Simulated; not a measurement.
## ZnGeP2: what the settings do to the optical spectrum

Aim: to see which settings the spectrum of ZnGeP2 depends on, and what each costs. The cell comes from an older database entry, whose edges can differ from later determinations, mostly by under a per cent.

Main program and level: unnamed code; DFT, PBE, plane-wave PAW, default files, scalar-relativistic, independent-particle optical response without local fields.

This is a report of a sequence of runs, with most program output left out.

The database entry behind the starting cell differs from later determinations by our own check (c about 0.5 % long), so it need not match the best structure at ambient conditions.

### 1. The structure

Symmetry: I-42d, No. 122, tetragonal system. The conventional cell has a = 5.460 Å, b = 5.460 Å, c = 10.760 Å, α = 90.00°, β = 90.00°, γ = 90.00°. Nearest to Ge lie 4 P at 2.31 Å. Nearest to Zn lie 4 P at 2.40 Å. Nearest to P lie 2 Ge at 2.31 Å and 2 Zn at 2.40 Å. Farther neighbours are not listed.

Structure file:

```cif
data_structure
_symmetry_space_group_name_H-M 'I-42d'
_symmetry_Int_Tables_number 122
_cell_length_a 5.4600
_cell_length_b 5.4600
_cell_length_c 10.7600
_cell_angle_alpha 90.000
_cell_angle_beta 90.000
_cell_angle_gamma 90.000
_cell_volume 320.77
loop_
_atom_site_label
_atom_site_type_symbol
_atom_site_symmetry_multiplicity
_atom_site_Wyckoff_symbol
_atom_site_fract_x
_atom_site_fract_y
_atom_site_fract_z
_atom_site_occupancy
Ge1 Ge 4 b 0.50000 0.00000 0.25000 1
Zn1 Zn 4 a 0.00000 0.50000 0.25000 1
P1 P 8 d 0.25000 0.76400 0.37500 1
```

### 2. Spectrum

The spectrum is a sum over vertical transitions between filled and empty bands at the fixed density, so many empty bands are needed.

Input file input.yaml:

```yaml
crystal:
  lattice:
    - [-2.73, 2.73, 5.38]
    - [2.73, -2.73, 5.38]
    - [2.73, 2.73, -5.38]
  atoms:
    - { symbol: Ge, position: [0.25, 0.75, 0.5] }
    - { symbol: Ge, position: [0.5, 0.5, 0.0] }
    - { symbol: Zn, position: [0.75, 0.25, 0.5] }
    - { symbol: Zn, position: [0.0, 0.0, 0.0] }
    - { symbol: P, position: [0.139, 0.625, 0.014] }
    - { symbol: P, position: [0.875, 0.861, 0.486] }
    - { symbol: P, position: [0.611, 0.125, 0.986] }
    - { symbol: P, position: [0.375, 0.389, 0.514] }
kpoints:
  mp_grid: { grid: [6, 6, 6] }
scf:
  occupations: { method: fixed }
hamiltonian:
  xc: pbe
  pseudopotentials: { kind: paw }
output:
  optics:
    e_range: [0, 14]
    de: 0.05
    sigma: 0.15
    nscf_kmesh: { grid: [6, 6, 6] }
    bands: { spectra_wanted_up_to: 14 }
```

The run is started by

```console
dft run input.yaml --threads 4 --pin off --max-ram 8192MiB --backend cpu --events-out ev --progress --plain --runs-dir out
```

The job ended after 1.9 min (4 threads of Arm Neoverse V1, shared host; peak memory 1.7 GiB; 7.2 min of CPU time).

Read-outs, printed or worked out from the files:

| Property | Result |
| --- | --- |
| electronic dielectric constant ε∞, mean over x, y and z (by symmetry where fewer were run) | 12.24 |
| absorption onset, first axis (α over 10⁴ cm⁻¹, or the direct gap if that lies higher) | 1.618 eV |
| main peak of Im epsilon, first axis | 4.420 eV |
| photocurrent from vertical transitions in a film 500 nm thick on a perfect mirror (two passes), AM1.5G, no front reflection, all carriers collected | 25.59 mA/cm² |
| least direct gap on the mesh | 1.485 eV |
| bands summed | 87 |
| spectra valid up to | 19.88 eV |
| program's estimate of the k-sum error in Im epsilon | 0.06 % |
| electrons in the f-sum | 32.89 |

Table of Im ε by photon energy; read off at these points:

| photon energy (eV) | E ∥ x or y | E ∥ z |
| --- | --- | --- |
| 1.00 | 0 | 0 |
| 1.50 | 0.168 | 0.310 |
| 2.00 | 2.21 | 3.21 |
| 2.50 | 13.7 | 12.6 |
| 3.00 | 11.6 | 11.6 |
| 3.50 | 13.1 | 16.5 |
| 3.85 | 17.1 | 23.3 |
| 4.00 | 18.1 | 22.3 |
| 4.40 | 19.5 | 16.0 |
| 4.50 | 19.3 | 15.8 |
| 5.00 | 14.8 | 10.8 |
| 5.50 | 13.6 | 12.1 |
| 6.00 | 8.99 | 10.2 |
| 6.50 | 7.03 | 7.52 |
| 7.00 | 5.31 | 5.29 |
| 7.50 | 3.70 | 3.98 |
| 8.00 | 3.05 | 2.82 |
| 8.50 | 2.79 | 2.61 |
| 9.00 | 2.26 | 2.14 |
| 9.50 | 1.94 | 1.80 |
| 10.00 | 1.63 | 1.68 |
| 10.50 | 1.36 | 1.45 |
| 11.00 | 1.06 | 1.16 |
| 11.50 | 0.906 | 0.965 |
| 12.00 | 0.787 | 0.870 |
| 12.50 | 0.725 | 0.771 |
| 13.00 | 0.553 | 0.573 |
| 13.50 | 0.477 | 0.467 |
| 14.00 | 0.419 | 0.420 |

The Im ε (E ∥ x or y) has its highest peak at 4.4 eV. 

### 3. Functional LDA

Another local or semilocal functional on the same cell shows how much of the result is the choice of functional.

This step: DFT, LDA, plane-wave PAW, default files, scalar-relativistic, independent-particle optical response without local fields.

input.yaml, as its differences from that of step 2:

```diff
@@ -19,3 +19,3 @@
 hamiltonian:
-  xc: pbe
+  xc: lda
   pseudopotentials: { kind: paw }
```

Run time: 1.9 min. Hardware: 4 threads; peak memory 1.8 GiB.

Numbers from this step:

- electronic dielectric constant ε∞, mean over x, y and z (by symmetry where fewer were run): 13.11
- absorption onset, first axis (α over 10⁴ cm⁻¹, or the direct gap if that lies higher): 1.448 eV
- main peak of Im epsilon, first axis: 4.305 eV
- photocurrent from vertical transitions in a film 500 nm thick on a perfect mirror (two passes), AM1.5G, no front reflection, all carriers collected: 31.40 mA/cm²
- least direct gap on the mesh: 1.301 eV
- spectra valid up to: 19.71 eV
- program's estimate of the k-sum error in Im epsilon: 0.07 %
- electrons in the f-sum: 32.84

The runs together, line E ∥ x or y. Table of Im ε, E ∥ x or y by photon energy; read off at these points:

| photon energy (eV) | base run | functional LDA |
| --- | --- | --- |
| 1.00 | 0 | 1.4e-4 |
| 1.50 | 0.168 | 0.718 |
| 2.00 | 2.21 | 5.18 |
| 2.50 | 13.7 | 13.8 |
| 3.00 | 11.6 | 12.3 |
| 3.50 | 13.1 | 14.9 |
| 4.00 | 18.1 | 18.7 |
| 4.30 | 19.1 | 19.6 |
| 4.40 | 19.5 | 19.3 |
| 4.50 | 19.3 | 18.4 |
| 5.00 | 14.8 | 15.1 |
| 5.50 | 13.6 | 12.3 |
| 6.00 | 8.99 | 8.59 |
| 6.50 | 7.03 | 6.70 |
| 7.00 | 5.31 | 4.96 |
| 7.50 | 3.70 | 3.43 |
| 8.00 | 3.05 | 2.91 |
| 8.50 | 2.79 | 2.67 |
| 9.00 | 2.26 | 2.20 |
| 9.50 | 1.94 | 1.83 |
| 10.00 | 1.63 | 1.57 |
| 10.50 | 1.36 | 1.27 |
| 11.00 | 1.06 | 1.01 |
| 11.50 | 0.906 | 0.877 |
| 12.00 | 0.787 | 0.772 |
| 12.50 | 0.725 | 0.709 |
| 13.00 | 0.553 | 0.537 |
| 13.50 | 0.477 | 0.467 |
| 14.00 | 0.419 | 0.404 |

ε∞ goes from 12.2 to 13.1, the least direct gap goes from 1.49 to 1.30 eV, the onset goes from 1.62 to 1.45 eV and the main peak goes from 4.42 to 4.30 eV, at about the same cost.

### 4. Spin-orbit coupling

Spin-orbit coupling splits p, d and f bands, most on heavy atoms, and doubles the states to solve for.

This step: DFT, PBE, plane-wave PAW, default files, with spin-orbit coupling, independent-particle optical response without local fields.

input.yaml, as its differences from that of step 3:

```diff
@@ -19,4 +19,7 @@
 hamiltonian:
-  xc: lda
-  pseudopotentials: { kind: paw }
+  xc: pbe
+  pseudopotentials: { kind: paw_fr }
+magnetization:
+  noncollinear: true
+  spin_orbit: true
 output:
```

Run time: 18 min. Hardware: 4 threads; peak memory 5.3 GiB.

This step gave:

| Item | Value |
| --- | --- |
| electronic dielectric constant ε∞, mean over x, y and z (by symmetry where fewer were run) | 12.24 |
| absorption onset, first axis (α over 10⁴ cm⁻¹, or the direct gap if that lies higher) | 1.618 eV |
| main peak of Im epsilon, first axis | 4.424 eV |
| photocurrent from vertical transitions in a film 500 nm thick on a perfect mirror (two passes), AM1.5G, no front reflection, all carriers collected | 25.72 mA/cm² |
| least direct gap on the mesh | 1.473 eV |
| bands summed | 174 |
| spectra valid up to | 19.88 eV |
| program's estimate of the k-sum error in Im epsilon | 0.06 % |
| electrons in the f-sum | 32.89 |

The runs together, line E ∥ x or y. Table of Im ε, E ∥ x or y by photon energy; read off at these points:

| photon energy (eV) | base run | spin-orbit coupling |
| --- | --- | --- |
| 1.00 | 0 | 0 |
| 1.50 | 0.168 | 0.176 |
| 2.00 | 2.21 | 2.24 |
| 2.50 | 13.7 | 13.6 |
| 3.00 | 11.6 | 11.6 |
| 3.50 | 13.1 | 13.1 |
| 4.00 | 18.1 | 18.1 |
| 4.40 | 19.5 | 19.5 |
| 4.50 | 19.3 | 19.3 |
| 5.00 | 14.8 | 14.8 |
| 5.50 | 13.6 | 13.5 |
| 6.00 | 8.99 | 8.98 |
| 6.50 | 7.03 | 7.03 |
| 7.00 | 5.31 | 5.30 |
| 7.50 | 3.70 | 3.70 |
| 8.00 | 3.05 | 3.06 |
| 8.50 | 2.79 | 2.77 |
| 9.00 | 2.26 | 2.28 |
| 9.50 | 1.94 | 1.95 |
| 10.00 | 1.63 | 1.63 |
| 10.50 | 1.36 | 1.34 |
| 11.00 | 1.06 | 1.06 |
| 11.50 | 0.906 | 0.916 |
| 12.00 | 0.787 | 0.786 |
| 12.50 | 0.725 | 0.716 |
| 13.00 | 0.553 | 0.559 |
| 13.50 | 0.477 | 0.481 |
| 14.00 | 0.419 | 0.420 |

ε∞ stays at 12.2, the least direct gap goes from 1.49 to 1.47 eV, the onset stays at 1.62 eV and the main peak stays at 4.42 eV, at 9.6 times the base run's time.

### 5. The ladder

Times are for 4 threads of Arm Neoverse V1, shared host. The series side by side:

| no. | run | electronic dielectric constant ε∞, mean over x, y and z (by symmetry where fewer were run) | least direct gap on the mesh (eV) | absorption onset, first axis (α over 10⁴ cm⁻¹, or the direct gap if that lies higher) (eV) | main peak of Im epsilon, first axis (eV) | time | memory (GiB) |
| --- | --- | --- | --- | --- | --- | --- | --- |
| 1 | spectrum | 12.24 | 1.485 | 1.618 | 4.420 | 1.9 min | 1.7 |
| 2 | functional LDA | 13.11 | 1.301 | 1.448 | 4.305 | 1.9 min | 1.8 |
| 3 | spin-orbit coupling | 12.24 | 1.473 | 1.618 | 4.424 | 18 min | 5.3 |

### 6. Outcome

| Property | Result |
| --- | --- |
| electronic dielectric constant ε∞, mean over x, y and z (by symmetry where fewer were run) (independent particles) | 12.2 |
| absorption onset, first axis (α over 10⁴ cm⁻¹, or the direct gap if that lies higher) | 1.62 eV |
| main peak of Im epsilon, first axis | 4.42 eV |
| photocurrent from vertical transitions in a film 500 nm thick on a perfect mirror (two passes), AM1.5G, no front reflection, all carriers collected | 25.6 mA/cm² |

In words: ε∞ moves most in “functional LDA” (+7 %). It changes by under 1 % in “spin-orbit coupling”. The absorption coefficient passes 10⁴ cm⁻¹ at 1.62 eV, in the infrared, so it absorbs across the visible. Across the runs of step 5 the electronic dielectric constant ε∞, mean over x, y and z (by symmetry where fewer were run) runs from 12.2 (spectrum) to 13.1 (functional LDA), while the wall time spans a factor of 9.8. Excitons and phonon-assisted transitions are missing, and so are local fields; PBE gaps are as a rule too small, which pulls the onset down and ε∞ up. In the base run ε includes the program's bounded estimate of what the bands above those summed add.

[Logs are printed without paths, hosts, clocks, repeated set-up lines and the standing remarks that a program may print on its own settings, such as how far it seeks lower states.]

[Hosts, paths, dates, database ids (printed as entryN), source tags and the programs' standing remarks are cut or masked in the printed files.]
